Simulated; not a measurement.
## CdS (Greenockite, P6_3mc): ε0 along the axis against volume, fitted and tested on a withheld row

The database entry behind the starting cell differs from later determinations by our own check (about 0.35 % long), so it need not match the best structure at ambient conditions.

System: CdS (Greenockite, P6_3mc), 2 S and 2 Cd in the cell. From the study “Phonons of CdS (Greenockite, P6_3mc) against volume”.

Method: DFT PBE, scalar-relativistic, plane waves, PAW; PAW set soft_1. Settings shared by all rows: cutoff 420 eV. Only the zone centre was solved, so an instability at another wavevector cannot show here.

Each row is one cell with its response, relaxed at fixed volume as far as symmetry leaves anything free; energies are extrapolated to zero smearing, and E0 is that at rest; the axis is the Cartesian z axis of the cell; shape and atoms are relaxed in each cell where symmetry leaves them free.

The table, with one value held back:

| volume (Å³/atom) | ε0 along the axis |
| --- | --- |
| 23.44 | 8.918 |
| 23.961 | 9.184 |
| 24.482 | 9.473 |
| 25.002 | 9.782 |
| 25.523 | 10.125 |
| 25.784 | 10.301 |
| 26.044 | 10.497 |
| 26.565 | 10.890 |
| 27.086 | 11.322 |
| 27.607 | ? |

Choose a law, fit it, and give the withheld ε0 along the axis (volume = 27.607 Å³/atom).

**Law.** No simple law fixes how ε0 follows the volume; over a few percent its logarithm is smooth, so a cubic in u = ln(V/25.784) is fitted. In symbols, ln ε0 = c0 + c1 u + c2 u² + c3 u³.

**Fit.** Least squares on 9 rows gives c0 = 2.33259, c1 = 1.76819, c2 = 2.81126 and c3 = 1.66032.

| volume (Å³/atom) | ln ε0 | computed | fit | computed − fit |
| --- | --- | --- | --- | --- |
| 23.44 | 2.1881 | 8.918 | 8.9188 | -0.0008 |
| 23.961 | 2.2175 | 9.184 | 9.1834 | 0.0006 |
| 24.482 | 2.2484 | 9.473 | 9.4715 | 0.0015 |
| 25.002 | 2.2805 | 9.782 | 9.7840 | -0.0020 |
| 25.523 | 2.3150 | 10.125 | 10.1238 | 0.0012 |
| 25.784 | 2.3322 | 10.301 | 10.3046 | -0.0036 |
| 26.044 | 2.3511 | 10.497 | 10.4920 | 0.0050 |
| 26.565 | 2.3878 | 10.890 | 10.8906 | -0.0006 |
| 27.086 | 2.4267 | 11.322 | 11.3217 | 0.0003 |

At u = 0 the slope d ln ε0 / d ln V is 1.77, so ε0 rises as the cell expands.

**Prediction.** At volume = 27.607 Å³/atom, the fit gives ln ε0 = 2.4670, so the law predicts 11.7874. The computed value is 11.801, 0.0136 above the prediction (0.1 % of it). The row lies beyond the fitted rows, so this is an extrapolation.

Measured cost of this study's runs, whether or not they are used above (PBE, CdS, 4 atoms, cutoff 420 eV), all on 4 threads of Intel Xeon Platinum 8259CL at 2.50GHz (Skylake/Cascade Lake), shared host:

| run | k-mesh | runs | wall time |
| --- | --- | --- | --- |
| cell relaxation | 9×9×4 | 1 | 17 s |
| cell relaxation | 15×15×8 | 10 | 21 to 36 s each |
| DFPT phonons and Raman tensors | 15×15×8 | 1 | 21 min |
| DFPT phonons | 15×15×8 | 9 | 5.8 to 6.7 min each |

[Hosts, paths, dates, database ids (printed as entryN), source tags and the programs' standing remarks are cut or masked in the printed files.]
